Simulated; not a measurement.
Related calculations, starting from GaSb (F-43m).

The database entry behind the starting cell differs from later determinations by our own check (about 0.4 % long), so it need not match the best structure at ambient conditions.

```
Ga Sb
1.0
     0.00000    3.05900    3.05900
     3.05900    0.00000    3.05900
     3.05900    3.05900    0.00000
Ga Sb
1 1
Cartesian
  0.0000 0.0000 0.0000
  1.5295 1.5295 1.5295
```

The cell and positions come from the Crystallography Open Database and are kept as given unless a step says otherwise. Spin-orbit coupling is left out unless a run names it.

Gaps on one mesh (6×6×6 mesh, 238 empty bands, screening to 150 eV, PAW set soft_1 files) as the start is changed. Program: an electronic-structure code.

```
              run  U (eV)  start gap (eV)  G0W0 gap (eV)
           r2SCAN       0           0.471          0.856
 r2SCAN+U(Ga-d,8)       8           0.492          0.876
r2SCAN+U(Ga-d,10)      10           0.496          0.881
```

Fit the last column against U by a straight line and predict the withheld run, r2SCAN+U(Ga-d,2) (U = 2). How good is the prediction?

Least squares: the means are x = 6 and y = 0.871 eV; Σ(x − x̄)(y − ȳ) = 0.1403 and Σ(x − x̄)² = 56, so the slope is 0.002506.

G0W0: 0.856 +0.00251 x eV, with an r.m.s. residual of 0.000 eV. It predicts 0.861 eV; the run gave 0.861 eV, a miss of +0.000 eV, 0 % of the range of the series. The prediction is good.

The slopes are 0.003 (start) and 0.003 (G0W0) eV per unit.

Limits: not at the basis limit; mesh may overstate the screening; no spin-orbit coupling; coarse k mesh.

Measured cost of this study's runs, whether or not they are used above (G0W0, GaSb, 2 atoms, k-mesh 6×6×6, cutoff 500 eV, 238 empty bands, screening cutoff 150 eV, contour deformation), all on 1 × NVIDIA H100 80GB HBM3 (shared by up to 6 runs) with 3 threads of AMD EPYC 7R13 (Zen 3), shared host:

| level | runs | wall time |
| --- | --- | --- |
| r2SCAN | 1 | 29 s |
| r2SCAN+U | 3 | 30 to 37 s each |

[Paths, hosts, dates, memory and timing lines, banners, echoed tables and standing remarks are left out of the program output.]

[Logs are printed without paths, hosts, clocks, repeated set-up lines and the standing remarks that a program may print on its own settings, such as how far it seeks lower states.]

[Runs of the session that timed out or met a known fault of the program may be left out.]

[Cells called generated may have been cut or substituted from an entry of the Crystallography Open Database or the Materials Project.]

[Hosts, paths, dates, database ids (printed as entryN), source tags and the programs' standing remarks are cut or masked in the printed files.]
